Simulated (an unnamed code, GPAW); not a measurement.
**KVS3 (model structure): what the settings do to the optical spectrum**

Settings are changed, step by step, from a base run on KVS3 (model structure). The structure is a model built here, which may or may not match a known phase. It was built so: All O replaced by S and Ta replaced by V in the Pm-3m structure of KTaO3. The cell is first relaxed with the unnamed code.

Program: GPAW 26.7.0. Level of theory: DFT, RPBE, plane-wave PAW (GPAW data sets), scalar-relativistic, RPA, optical limit. Results are calculated unless marked as measured.

Most raw output is cut from this account.

## (1) The structure

Symmetry: Pm-3m, No. 221, cubic system. The conventional cell has a = 4.617 Å, b = 4.617 Å, c = 4.617 Å, α = 90.00°, β = 90.00°, γ = 90.00°. Nearest to V lie 6 S at 2.31 Å. K has 12 S at 3.26 Å nearest. Nearest to S lie 2 V at 2.31 Å and 4 K at 3.26 Å. All O replaced by S and Ta replaced by V in the Pm-3m structure of KTaO3. Farther neighbours and most contacts between anions are not listed.

## (2) Relaxation

Spectra hang on bond lengths, so the cell is first brought to its minimum.

This step: DFT, RPBE, plane-wave PAW, default files, scalar-relativistic, relaxation (unnamed code).

Contents of input.yaml:

```yaml
crystal:
  lattice:
    - [4.61692872, 0.0, 0.0]
    - [0.0, 4.61692872, 0.0]
    - [0.0, 0.0, 4.61692872]
  atoms:
    - { symbol: V, position: [0.0, 0.0, 0.0], spin: 2.0 }
    - { symbol: K, position: [0.5, 0.5, 0.5] }
    - { symbol: S, position: [0.0, 0.0, 0.5] }
    - { symbol: S, position: [0.0, 0.5, 0.0] }
    - { symbol: S, position: [0.5, 0.0, 0.0] }
magnetization:
  spin_polarized: true
kpoints:
  mp_grid: { grid: [5, 5, 5] }
scf:
  occupations: { method: fermi_dirac, width: 0.05 }
hamiltonian:
  xc: rpbe
output:
  forces: true
  stress: true
  write_density: true
  write_potential: true
  elf: true
  volumetric_format: npy
relax:
  f_tol: 0.02
  max_steps: 50
  cell: {}
```

Command:

```console
> dft run input.yaml --threads 1 --pin off --max-ram 4096MiB --backend cpu --events-out ev --progress --plain --runs-dir out
```

Elapsed: 20 s, on 1 thread of Arm Neoverse V2, shared host; peak memory 0.39 GiB.

The steps of the relaxation:

| step | energy less that of the first step (eV) | largest force component (eV/Å) | pressure (GPa) | volume (Å³) |
| --- | --- | --- | --- | --- |
| 1 | 0.0000 | 0.0000 | 6.17 | 98.41 |
| 2 | -0.1401 | 0.0000 | 1.53 | 104.46 |
| 3 | -0.1513 | 0.0000 | 0.19 | 106.62 |
| 4 | -0.1514 | 0.0000 | 0.00 | 106.96 |
| 5* | -0.1525 | 0.0000 | 0.01 | 106.96 |

Relaxation steps marked * repeat the geometry before them on a plane-wave basis chosen anew for their cell, so energy and pressure can jump there.

Forces are held to the 48 operations that the run works with; a distortion that breaks them can't arise in this run.

| conventional cell, symmetrised | before | after | change |
| --- | --- | --- | --- |
| a (Å) | 4.617 | 4.747 | +2.8 % |
| b (Å) | 4.617 | 4.747 | +2.8 % |
| c (Å) | 4.617 | 4.747 | +2.8 % |
| volume (Å³/atom) | 19.68 | 21.39 | +8.7 % |

Final coordinates:

```
V K S
1.0
     4.74681    0.00000    0.00000
     0.00000    4.74681    0.00000
     0.00000    0.00000    4.74681
V K S
1 1 3
Direct
  0.00000 0.00000 0.00000
  0.50000 0.50000 0.50000
  0.00000 0.00000 0.50000
  0.00000 0.50000 0.00000
  0.50000 0.00000 0.00000
```

The relaxation ends with a pressure of 0.01 GPa.

## (3) Ground state

First the ground state: is it a metal or has it a gap?

This step: DFT, RPBE, plane-wave PAW (GPAW data sets), scalar-relativistic, ground state (GPAW 26.7.0).

Contents of gs.py:

```python
from ase import Atoms
from ase.dft.bandgap import bandgap
from gpaw import GPAW, PW, FermiDirac

atoms = Atoms(['V', 'K', 'S', 'S', 'S'],
              cell=[[4.746809753500, 0.000000000000, 0.000000000000],
                    [0.000000000000, 4.746809753500, 0.000000000000],
                    [0.000000000000, 0.000000000000, 4.746809753500]],
              scaled_positions=[[1.000000000000, 0.000000000000, 1.000000000000],
                                [0.500000000000, 0.500000000000, 0.500000000000],
                                [1.000000000000, 0.000000000000, 0.500000000000],
                                [1.000000000000, 0.500000000000, 0.000000000000],
                                [0.500000000000, 0.000000000000, 0.000000000000]],
              pbc=[True, True, True])
atoms.set_initial_magnetic_moments([2.0, 0.0, 0.0, 0.0, 0.0])
atoms.calc = GPAW(mode=PW(500), xc='RPBE', kpts={'size': (5, 5, 5), 'gamma': True},
                  occupations=FermiDirac(0.05), maxiter=150, txt='gs.txt')
print('energy (eV)', atoms.get_potential_energy())
print('Fermi level (eV)', atoms.calc.get_fermi_level())
print('valence electrons', atoms.calc.get_number_of_electrons())
print('gap (eV)', bandgap(atoms.calc, output=None)[0])
print('direct gap (eV)', bandgap(atoms.calc, direct=True, output=None)[0])
print('moments', atoms.get_magnetic_moments().round(3).tolist())
atoms.calc.write('gs.gpw')
```

Command:

```console
> OMP_NUM_THREADS=1 python gs.py
```

Numbers from this step:

```
energy       : -23.85 eV
Fermi energy : 4.828 eV
electrons    : 40
site moments : 0.419, -0.001, -0.129, -0.129, -0.129 μB
```

There are states at the Fermi level within the smearing, so the occupations stay smeared and the carriers get a Drude term.

## (4) Bands for the response

The response needs many more empty bands than the density does.

This step: DFT, RPBE, plane-wave PAW (GPAW data sets), scalar-relativistic, bands at fixed density (GPAW 26.7.0).

Contents of nscf.py:

```python
from ase.dft.bandgap import bandgap
from gpaw import GPAW, FermiDirac

calc = GPAW('gs.gpw').fixed_density(kpts={'size': (8, 8, 8), 'gamma': True}, nbands=62, convergence={'bands': 56},
                                    occupations=FermiDirac(0.05), txt='nscf.txt')
print('gap (eV)', bandgap(calc, output=None)[0])
print('direct gap (eV)', bandgap(calc, direct=True, output=None)[0])
print('top band over the Fermi level (eV)', min(calc.get_eigenvalues(kpt=k)[55] for k in range(len(calc.get_ibz_k_points()))) - calc.get_fermi_level())
calc.write('full.gpw', mode='all')
```

Command:

```console
> OMP_NUM_THREADS=1 python nscf.py
```

## (5) Dielectric function, RPA

Local fields let the induced charge screen the field inside the cell, which as a rule lowers ε, most along directions where the density is uneven.

This step: DFT, RPBE, plane-wave PAW (GPAW data sets), scalar-relativistic, RPA, optical limit (GPAW 26.7.0).

Contents of df.py:

```python
from gpaw.response.df import DielectricFunction

df = DielectricFunction('full.gpw', frequencies={'type': 'nonlinear', 'domega0': 0.03, 'omega2': 8},
                        ecut=50,
                        eta=0.05,
                        nbands=56,
                        rate=0.05,
                        txt='df.txt')
for direction in ['x']:
    df.get_dielectric_function(xc='RPA', direction=direction, filename=f'df_{direction}.csv')
```

Command:

```console
> OMP_NUM_THREADS=1 python df.py
```

The Im ε, E ∥ x has structure finer than the step of the table below, so its rows give means over 0.5 eV, whole bins alone (the curve runs from 0.305 to 15.0 eV). Peaks (eV: height): 0.75: 40.0.

Sum at mesh points, not converged in k. Table of Im ε, E ∥ x by photon energy; means over each step:

| photon energy (eV) | Im ε, E ∥ x |
| --- | --- |
| 1.0 | 26.2 |
| 1.5 | 12.8 |
| 2.0 | 6.26 |
| 2.5 | 4.15 |
| 3.0 | 3.14 |
| 3.5 | 2.39 |
| 4.0 | 4.65 |
| 4.5 | 4.19 |
| 5.0 | 2.68 |
| 5.5 | 1.44 |
| 6.0 | 1.67 |
| 6.5 | 1.58 |
| 7.0 | 2.27 |
| 7.5 | 2.95 |
| 8.0 | 3.11 |
| 8.5 | 2.35 |
| 9.0 | 2.48 |
| 9.5 | 2.41 |
| 10.0 | 2.48 |
| 10.5 | 2.43 |
| 11.0 | 2.39 |
| 11.5 | 2.13 |
| 12.0 | 1.69 |
| 12.5 | 1.59 |
| 13.0 | 1.45 |
| 13.5 | 1.23 |
| 14.0 | 1.24 |
| 14.5 | 1.04 |

## (6) Tetrahedron sum

Another way to do the sum over the zone.

Changes to df.py since step 5:

```diff
@@ -6,2 +6,3 @@
                         nbands=56,
+                        integrationmode='tetrahedron integration',
                         rate=0.05,
```

Command:

```console
> OMP_NUM_THREADS=1 python df.py
```

The tetrahedron sum gives smoother curves; where it departs from the point sum, at least one of the two isn't converged on this mesh.

The Im ε has structure finer than the step of the table below, so its rows give means over 0.5 eV, whole bins alone (the curve runs from 0.305 to 15.0 eV). Peaks (eV: height): base run 0.75: 40.0.

The runs together. Table of Im ε by photon energy; means over each step:

| photon energy (eV) | base run | tetrahedron sum |
| --- | --- | --- |
| 1.0 | 26.2 | 31.9 |
| 1.5 | 12.8 | 16.2 |
| 2.0 | 6.26 | 7.11 |
| 2.5 | 4.15 | 3.89 |
| 3.0 | 3.14 | 3.37 |
| 3.5 | 2.39 | 2.68 |
| 4.0 | 4.65 | 4.34 |
| 4.5 | 4.19 | 4.52 |
| 5.0 | 2.68 | 2.35 |
| 5.5 | 1.44 | 1.79 |
| 6.0 | 1.67 | 1.61 |
| 6.5 | 1.58 | 1.61 |
| 7.0 | 2.27 | 2.29 |
| 7.5 | 2.95 | 3.24 |
| 8.0 | 3.11 | 2.93 |
| 8.5 | 2.35 | 2.54 |
| 9.0 | 2.48 | 2.44 |
| 9.5 | 2.41 | 2.55 |
| 10.0 | 2.48 | 2.51 |
| 10.5 | 2.43 | 2.44 |
| 11.0 | 2.39 | 2.37 |
| 11.5 | 2.13 | 2.14 |
| 12.0 | 1.69 | 1.70 |
| 12.5 | 1.59 | 1.54 |
| 13.0 | 1.45 | 1.50 |
| 13.5 | 1.23 | 1.28 |
| 14.0 | 1.24 | 1.19 |
| 14.5 | 1.04 | 1.06 |

## (7) Fewer bands

Against step 5, at the same geometry, the band count changes.

How many empty bands does the window need?

Changes to df.py since step 6:

```diff
@@ -5,4 +5,3 @@
                         eta=0.05,
-                        nbands=56,
-                        integrationmode='tetrahedron integration',
+                        nbands=32,
                         rate=0.05,
```

Command:

```console
> OMP_NUM_THREADS=1 python df.py
```

Read-outs, printed or worked out from the files:

* centre of weight of the strongest loss peak in the window: 5.628 eV

The runs together. Im ε against photon energy; read off at these points:

| photon energy (eV) | base run | fewer bands |
| --- | --- | --- |
| 0.50 | 34.3 | 34.2 |
| 0.75 | 39.6 | 39.7 |
| 1.00 | 25.8 | 25.5 |
| 1.08 | 27.7 | 27.6 |
| 1.50 | 12.8 | 12.8 |
| 2.00 | 7.41 | 7.41 |
| 2.50 | 3.65 | 3.55 |
| 3.00 | 3.03 | 2.93 |
| 3.50 | 1.79 | 1.74 |
| 4.00 | 4.95 | 4.81 |
| 4.29 | 6.23 | 6.17 |
| 4.50 | 3.90 | 3.94 |
| 5.00 | 2.95 | 3.05 |
| 5.50 | 1.35 | 1.38 |
| 6.00 | 1.63 | 1.70 |
| 6.50 | 1.29 | 1.31 |
| 7.00 | 2.04 | 2.09 |
| 7.50 | 2.71 | 2.82 |
| 8.00 | 3.14 | - |
| 8.50 | 2.16 | - |
| 9.00 | 2.46 | - |
| 9.50 | 2.31 | - |
| 10.00 | 2.60 | - |
| 10.50 | 2.37 | - |
| 11.00 | 2.35 | - |
| 11.50 | 2.29 | - |
| 12.00 | 1.63 | - |
| 12.50 | 1.59 | - |
| 13.00 | 1.43 | - |
| 13.50 | 1.17 | - |
| 14.00 | 1.26 | - |
| 14.50 | 0.966 | - |

The Im ε (base run) has a distinct peak at 0.748 eV. 

## (8) Local-field cutoff, 130 eV

Local fields come from the short-wavelength part of the response; the cutoff sets how many plane waves describe it.

Changes to df.py since step 7:

```diff
@@ -3,5 +3,5 @@
 df = DielectricFunction('full.gpw', frequencies={'type': 'nonlinear', 'domega0': 0.03, 'omega2': 8},
-                        ecut=50,
+                        ecut=130,
                         eta=0.05,
-                        nbands=32,
+                        nbands=56,
                         rate=0.05,
```

Command:

```console
> OMP_NUM_THREADS=1 python df.py
```

The Im ε has structure finer than the step of the table below, so its rows give means over 0.5 eV, whole bins alone (the curve runs from 0.305 to 15.0 eV). Peaks (eV: height): base run 0.75: 40.0; local-field cutoff, 130 eV 0.75: 39.7.

The runs together. Table of Im ε by photon energy; means over each step:

| photon energy (eV) | base run | local-field cutoff, 130 eV |
| --- | --- | --- |
| 1.0 | 26.2 | 26.0 |
| 1.5 | 12.8 | 12.7 |
| 2.0 | 6.26 | 6.06 |
| 2.5 | 4.15 | 3.97 |
| 3.0 | 3.14 | 3.03 |
| 3.5 | 2.39 | 2.25 |
| 4.0 | 4.65 | 4.16 |
| 4.5 | 4.19 | 4.12 |
| 5.0 | 2.68 | 2.80 |
| 5.5 | 1.44 | 1.50 |
| 6.0 | 1.67 | 1.73 |
| 6.5 | 1.58 | 1.61 |
| 7.0 | 2.27 | 2.25 |
| 7.5 | 2.95 | 2.88 |
| 8.0 | 3.11 | 3.13 |
| 8.5 | 2.35 | 2.39 |
| 9.0 | 2.48 | 2.53 |
| 9.5 | 2.41 | 2.48 |
| 10.0 | 2.48 | 2.53 |
| 10.5 | 2.43 | 2.46 |
| 11.0 | 2.39 | 2.42 |
| 11.5 | 2.13 | 2.16 |
| 12.0 | 1.69 | 1.70 |
| 12.5 | 1.59 | 1.53 |
| 13.0 | 1.45 | 1.37 |
| 13.5 | 1.23 | 1.21 |
| 14.0 | 1.24 | 1.21 |
| 14.5 | 1.04 | 1.04 |

## (9) Coarser mesh, 4×4×4

The spectrum is a sum over the zone, so the mesh is the first thing to converge.

This step: DFT, RPBE, plane-wave PAW (GPAW data sets), scalar-relativistic, bands at fixed density (GPAW 26.7.0).

Changes to nscf.py since step 4:

```diff
@@ -3,3 +3,3 @@
 
-calc = GPAW('gs.gpw').fixed_density(kpts={'size': (8, 8, 8), 'gamma': True}, nbands=62, convergence={'bands': 56},
+calc = GPAW('gs.gpw').fixed_density(kpts={'size': (4, 4, 4), 'gamma': True}, nbands=62, convergence={'bands': 56},
                                     occupations=FermiDirac(0.05), txt='nscf.txt')
```

Command:

```console
> OMP_NUM_THREADS=1 python nscf.py
```

## (10) Dielectric function on the coarser mesh, 4×4×4

A change of the response mesh tests the sum over the zone.

This step: DFT, RPBE, plane-wave PAW (GPAW data sets), scalar-relativistic, RPA, optical limit (GPAW 26.7.0).

Changes to df.py since step 8:

```diff
@@ -3,3 +3,3 @@
 df = DielectricFunction('full.gpw', frequencies={'type': 'nonlinear', 'domega0': 0.03, 'omega2': 8},
-                        ecut=130,
+                        ecut=50,
                         eta=0.05,
```

Command:

```console
> OMP_NUM_THREADS=1 python df.py
```

The sum runs over mesh points 0.33 Å⁻¹ apart with no interpolation, so peaks are partly noise of the mesh, and the Drude plasma energy, a sum over the Fermi surface, isn't converged.

The Im ε has structure finer than the step of the table below, so its rows give means over 0.5 eV, whole bins alone (the curve runs from 0.305 to 15.0 eV). Peaks (eV: height): base run 0.75: 40.0; dielectric function on the coarser mesh, 4×4×4 0.37: 58.7, 0.75: 87.3.

The runs together. Table of Im ε by photon energy; means over each step:

| photon energy (eV) | base run | dielectric function on the coarser mesh, 4×4×4 |
| --- | --- | --- |
| 1.0 | 26.2 | 39.2 |
| 1.5 | 12.8 | 14.7 |
| 2.0 | 6.26 | 5.24 |
| 2.5 | 4.15 | 9.06 |
| 3.0 | 3.14 | 3.53 |
| 3.5 | 2.39 | 2.91 |
| 4.0 | 4.65 | 5.52 |
| 4.5 | 4.19 | 4.53 |
| 5.0 | 2.68 | 1.10 |
| 5.5 | 1.44 | 1.37 |
| 6.0 | 1.67 | 1.37 |
| 6.5 | 1.58 | 2.02 |
| 7.0 | 2.27 | 2.23 |
| 7.5 | 2.95 | 2.50 |
| 8.0 | 3.11 | 3.37 |
| 8.5 | 2.35 | 2.51 |
| 9.0 | 2.48 | 2.01 |
| 9.5 | 2.41 | 2.36 |
| 10.0 | 2.48 | 2.51 |
| 10.5 | 2.43 | 2.46 |
| 11.0 | 2.39 | 2.60 |
| 11.5 | 2.13 | 2.17 |
| 12.0 | 1.69 | 1.49 |
| 12.5 | 1.59 | 1.56 |
| 13.0 | 1.45 | 1.46 |
| 13.5 | 1.23 | 1.15 |
| 14.0 | 1.24 | 1.11 |
| 14.5 | 1.04 | 1.27 |

## (11) Results

What this shows: The carriers' damping of 0.05 eV is typed, not computed; it shapes the response at the lowest energies. The magnetic state comes from one start and need not be the lowest. In this version of GPAW the matrix elements of the optical limit are incomplete, which can lower ε − 1 by up to a tenth where first-row anions or d states rule, and shift it by more in d metals. GPAW's carrier term has the form −ωp²/(ω + i·rate)², which damps like twice the rate and fails at low energy, so the curves leave the lowest energies out. In the base run the sum runs over mesh points 0.17 Å⁻¹ apart with no interpolation, so peaks are partly noise of the mesh, and the Drude plasma energy, a sum over the Fermi surface, isn't converged.

[Machine, clock and banner lines and Python warnings are left out of the logs.]

[Logs are printed without paths, hosts, clocks, repeated set-up lines and the standing remarks that a program may print on its own settings, such as how far it seeks lower states.]

[Hosts, paths, dates, database ids (printed as entryN), source tags and the programs' standing remarks are cut or masked in the printed files.]
